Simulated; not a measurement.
# Bands by layer and vacuum level of trilayer T-GeI2, part 4 of 4

Wanted: the bands by layer, the work function or ionisation potential, and valence spectra of trilayer T-GeI2. Spin–orbit coupling is left out of the bands unless a step names it.

DFT, PBEsol, plane-wave PAW, default files, scalar-relativistic.

So far, gap on the path (eV): step 3 (bands by layer) 1.84; step 4 (band structure, field along the normal (V/Å) 0.05) 1.83; step 5 (band structure, field along the normal (V/Å) 0.1) 1.79; step 6 (band structure, field along the normal (V/Å) 0.2) 1.68.

### Step 7. Field of 0.3 V/Å

A field of 0.3 V/Å is put across the sheets, as a gate would, with the atoms held; the dipole correction keeps the images out.

Input file input.yaml:

```yaml
crystal:
  lattice:
    - [4.1300000002, 0.0, 0.0]
    - [-2.0650000001, 3.5766849178, 0.0]
    - [0.0, 0.0, 31.975]
  atoms:
    - { symbol: I, position: [0.3333333333, 0.6666666667, 0.76009024] }
    - { symbol: Ge, position: [0.0, 0.0, 0.7055302066] }
    - { symbol: I, position: [0.6666666667, 0.3333333333, 0.6509871462] }
    - { symbol: I, position: [0.3333333333, 0.6666666667, 0.5543682757] }
    - { symbol: Ge, position: [0.0, 0.0, 0.5] }
    - { symbol: I, position: [0.6666666667, 0.3333333333, 0.4456317243] }
    - { symbol: I, position: [0.3333333333, 0.6666666667, 0.3490128538] }
    - { symbol: Ge, position: [0.0, 0.0, 0.2944697934] }
    - { symbol: I, position: [0.6666666667, 0.3333333333, 0.23990976] }
kpoints:
  mp_grid: { grid: [6, 6, 1] }
  band_path:
    path:
      - [0.3333333333333, 0.3333333333333, 0.0]
      - [0.0, 0.0, 0.0]
      - [0.5, 0.0, 0.0]
      - [0.3333333333333, 0.3333333333333, 0.0]
    npoints: 16
scf:
  occupations: { method: fermi_dirac, width: 0.02 }
  n_extra_bands: 16
hamiltonian:
  xc: pbesol
  pseudopotentials: { kind: paw }
output:
  forces: true
  write_potential: true
  volumetric_format: []
  fatbands: true
efield:
  axis: 3
  dipole_correction: true
  amplitude: 0.3
```

The run is started by

```console
> dft run input.yaml --threads 4 --pin off --max-ram 11264MiB --backend cpu --events-out ev --progress --plain --runs-dir out
```

Numbers of over 12 decimals in the logs are rounded to 6 here.

The log of the run:

```text
[...]
Crystal: 9 atoms, lattice volume = 472.325 Å³
Basis set: ecut = 420 eV, 9107 PW (Γ), exchange–correlation on 60×60×432 points (8 copies of the dense FFT grid, shifted against one another)
Bands: 88, of which v1, the nominal top of the filled ones, is band 72 counted from 1 (71 counted from 0)
Symmetry: 6 space group operations
k-points: 7 of 36 (time reversal used)
[...]
SCF iter  11: F=-57357.180374 eV  HF=-57357.180374 eV  |F-HF|=1.71e-8  |Δ(HF+E_count)|=   6.17e-8  Δρ=1.77e-6  dr2=1.76e-8  ethr=6.94e-11  p=0.418 e·Å  D=1.60e-1 V/Å  ΔV_dip=-5.12 eV  dr2_dipole=8.43e-10  V_vac-E_F(+/−)=6.14/2.82 eV  ⟨swp⟩=19.3  Hψ=5167  notcnv=0
SCF 1 converged in 11 iterations: F = -57357.180374 eV  dr2 = 1.76e-8
[...]
SCF converged after 11 iterations
Free energy (F): -57357.180374 eV
[...]
Internal energy: -57357.180374 eV  (E = F + TS)
E sigma→0 (E₀):  -57357.180374 eV
Fermi energy:    3.124972 eV
Dipole field:    D = 0.160127 V/Å  (p = 0.417970 e·Å, saw-weighted, corrected)
Work function:   not extracted (applied field tilts the vacuum); planar V_es + V_field profile in the machine report
[...]
--- Forces (eV/Å), atoms counted from 1 ---
  atom   1  I     -0.00000000     0.00000000     0.03198047
  atom   2  Ge    -0.00000000    -0.00000000     0.12061035
  atom   3  I      0.00000000    -0.00000000    -0.01215420
  atom   4  I     -0.00000000     0.00000000    -0.04291467
  atom   5  Ge    -0.00000000     0.00000000     0.07620053
  atom   6  I      0.00000000    -0.00000000    -0.03322490
  atom   7  I     -0.00000000     0.00000000    -0.06470984
  atom   8  Ge    -0.00000000     0.00000000     0.04484393
  atom   9  I      0.00000000    -0.00000000    -0.12062313
  max |Σ_I F_I| component: 8.54e-6 eV/Å
--- Band table (eV; the first three rows and the last of 7) ---
  k-point 0: bands = [... 68 lower, 1.3755, 1.3755, 1.7688, 2.2500, 3.8718, 4.1824, 4.4361, 4.4361, ... 12 higher]
  k-point 1: bands = [... 68 lower, 1.4297, 1.7284, 2.0320, 2.3422, 4.2458, 4.6172, 4.7679, 4.9438, ... 12 higher]
  k-point 2: bands = [... 68 lower, 0.9953, 1.2388, 1.4084, 1.7368, 4.5390, 4.9097, 5.1386, 5.1963, ... 12 higher]
  k-point 6: bands = [... 68 lower, 0.8643, 1.1163, 1.5605, 2.0109, 4.9880, 5.0357, 5.5863, 5.5868, ... 12 higher]
```

It took 84 s on 4 threads of Arm Neoverse V1, shared host; peak memory 1.8 GiB.

Numbers from this step:

* free energy: -57357.1804 eV
* Fermi energy: 3.125 eV
* gap on the k-mesh: 1.530 eV
* gap on the path: 1.515 eV
* least direct gap on the path: 1.622 eV
* valence top on path: 0.0147 eV
* dipole of the cell along the normal: 0.418 e*A

The electronic bands at the labelled points (eV, zero at the valence-band maximum; v1 is the highest filled band, c1 the lowest empty one):

```
  point     v4     v3     v2     v1    c1    c2    c3    c4
      K  -1.48  -1.23  -0.78  -0.33  2.65  2.69  3.24  3.25
halfway  -1.17  -0.68  -0.42  -0.13  2.31  2.56  2.75  2.96
      Γ  -0.97  -0.97  -0.57  -0.09  1.53  1.84  2.09  2.09
halfway  -1.00  -1.00  -0.61  -0.24  2.07  2.48  2.66  2.86
      M  -1.50  -1.32  -1.22  -0.86  2.15  2.54  2.69  2.86
halfway  -1.50  -1.07  -0.78  -0.55  2.66  2.74  2.79  3.10
      K  -1.48  -1.23  -0.78  -0.33  2.65  2.69  3.24  3.25
```

The two runs compared:

```
              quantity  this run  base run  difference
  gap on the path (eV)    1.5149      1.84      -0.325
gap on the k-mesh (eV)    1.5296    1.8641      -0.335
```

One result that differs is the gap on the k-mesh, 1.53 eV against 1.86 eV.

### Step 8. Field of 0.4 V/Å

A field of 0.4 V/Å is put across the sheets, as a gate would, with the atoms held; the dipole correction keeps the images out.

Changes to input.yaml since step 7:

```diff
@@ -38,2 +38,2 @@
   dipole_correction: true
-  amplitude: 0.3
+  amplitude: 0.4
```

The log of the run:

```text
[...]
Crystal: 9 atoms, lattice volume = 472.325 Å³
Basis set: ecut = 420 eV, 9107 PW (Γ), exchange–correlation on 60×60×432 points (8 copies of the dense FFT grid, shifted against one another)
Bands: 88, of which v1, the nominal top of the filled ones, is band 72 counted from 1 (71 counted from 0)
Symmetry: 6 space group operations
k-points: 7 of 36 (time reversal used)
[...]
SCF iter  11: F=-57357.229152 eV  HF=-57357.229151 eV  |F-HF|=1.65e-8  |Δ(HF+E_count)|=   8.02e-8  Δρ=1.85e-6  dr2=1.96e-8  ethr=6.94e-11  p=0.558 e·Å  D=2.14e-1 V/Å  ΔV_dip=-6.83 eV  dr2_dipole=5.29e-10  V_vac-E_F(+/−)=6.67/2.24 eV  ⟨swp⟩=19.9  Hψ=5334  notcnv=0
SCF 1 converged in 11 iterations: F = -57357.229152 eV  dr2 = 1.96e-8
[...]
SCF converged after 11 iterations
Free energy (F): -57357.229152 eV
[...]
Internal energy: -57357.229152 eV  (E = F + TS)
E sigma→0 (E₀):  -57357.229152 eV
Fermi energy:    3.120809 eV
Dipole field:    D = 0.213583 V/Å  (p = 0.557501 e·Å, saw-weighted, corrected)
Work function:   not extracted (applied field tilts the vacuum); planar V_es + V_field profile in the machine report
[...]
--- Forces (eV/Å), atoms counted from 1 ---
  atom   1  I     -0.00000000     0.00000000     0.01998144
  atom   2  Ge    -0.00000000    -0.00000000     0.14838556
  atom   3  I      0.00000000    -0.00000000    -0.02737148
  atom   4  I     -0.00000000     0.00000000    -0.05305025
  atom   5  Ge    -0.00000000     0.00000000     0.10135731
  atom   6  I      0.00000000    -0.00000000    -0.04822160
  atom   7  I     -0.00000000     0.00000000    -0.07498424
  atom   8  Ge    -0.00000000     0.00000000     0.07204395
  atom   9  I      0.00000000    -0.00000000    -0.13812770
  max |Σ_I F_I| component: 1.30e-5 eV/Å
--- Band table (eV; the first three rows and the last of 7) ---
  k-point 0: bands = [... 68 lower, 1.4636, 1.4636, 1.7610, 2.2904, 3.7862, 4.1819, 4.3501, 4.3501, ... 12 higher]
  k-point 1: bands = [... 68 lower, 1.5128, 1.6497, 2.0312, 2.4195, 4.1666, 4.6177, 4.6833, 4.9363, ... 12 higher]
  k-point 2: bands = [... 68 lower, 0.9416, 1.3174, 1.4153, 1.7980, 4.4654, 4.9067, 5.0627, 5.1643, ... 12 higher]
  k-point 6: bands = [... 68 lower, 0.9227, 1.0572, 1.5554, 2.0694, 4.9299, 4.9884, 5.5896, 5.5909, ... 12 higher]
```

Wall time 84 s (4 threads); peak memory 1.8 GiB; 5.5 min of CPU time.

Numbers from this step:

```
free energy                         : -57357.2292 eV
Fermi energy                        : 3.121 eV
gap on the k-mesh                   : 1.367 eV
gap on the path                     : 1.345 eV
least direct gap on the path        : 1.496 eV
valence top on path                 : 0.022 eV
dipole of the cell along the normal : 0.558 e*A
```

Electronic bands along the path, in eV, zero at the valence-band maximum; v1 is the highest filled band, c1 the lowest empty one:

```
  point     v4     v3     v2     v1    c1    c2    c3    c4
      K  -1.50  -1.36  -0.86  -0.35  2.51  2.57  3.17  3.17
halfway  -1.19  -0.84  -0.50  -0.13  2.15  2.45  2.66  2.83
      Γ  -0.96  -0.96  -0.66  -0.13  1.37  1.76  1.93  1.93
halfway  -1.14  -0.99  -0.70  -0.25  1.92  2.41  2.50  2.82
      M  -1.57  -1.37  -1.22  -0.89  2.00  2.47  2.57  2.71
halfway  -1.52  -1.23  -0.86  -0.55  2.50  2.62  2.67  3.03
      K  -1.50  -1.36  -0.86  -0.35  2.51  2.57  3.17  3.17
```

The two runs compared:

```
              quantity  this run  base run  difference
  gap on the path (eV)    1.3447      1.84      -0.495
gap on the k-mesh (eV)    1.3667    1.8641      -0.497
```

One result that differs is the gap on the path, 1.34 eV against 1.84 eV.

### Step 9. What came out

| Quantity | Value |
| --- | --- |
| ionisation potential | 5.48 eV |
| electron affinity (Kohn–Sham) | 3.64 eV |

What this shows: The valence top of trilayer T-GeI2 lies 5.48 eV below the vacuum and the lowest empty level 3.64 eV. The gap on the path is nearly direct (the least direct gap, at Γ, is within 0.03 eV). At 21.2 eV the valence spectrum has its highest listed peaks within 10.7 eV at 1.8 eV (I 5p) and 3.2 eV (I 5p). At 1486.7 eV the valence spectrum has its highest listed peaks within 13 eV at 1.8 eV (I 5p), 3.2 eV (I 5p), 7.7 eV (Ge 4s) and 12.2 eV (I 5s), and the deeper Ge 3d line at 24.3 eV is higher still (without the spin–orbit splitting that a measurement shows). The shell named is the one with most of the intensity, cross sections included, not always the one with most states there. In the main run, from 1486.7 eV towards hard X-rays the I 5s share grows by 20 points, as its cross section falls more slowly with photon energy than those of the shells it gains on. With a field of 0.4 V/Å along the normal, the gap on the path moves from 1.84 to 1.34 eV. The in-plane lattice is the parent's, not this functional's own, and band edges are sensitive to such strain. Where the k-mesh misses a band edge that the path finds, ionisation potential and affinity are moved to the path's edges (step: bands). Semilocal functionals put filled localised shells such as Ge 3d too near the top of the filled states. Spin–orbit coupling is left out, which matters for the heavy atoms here. The affinity uses the Kohn–Sham gap, which is too small, so the true affinity is lower and the true ionisation potential usually higher.

[Logs are printed without paths, hosts, clocks, repeated set-up lines and the standing remarks that a program may print on its own settings, such as how far it seeks lower states.]

[Hosts, paths, dates, database ids (printed as entryN), source tags and the programs' standing remarks are cut or masked in the printed files.]

[Maps of the electrostatic potential energy from the program leave out the sawtooth potential of an applied field or a dipole correction, so their vacuum need not be flat; work functions include it.]
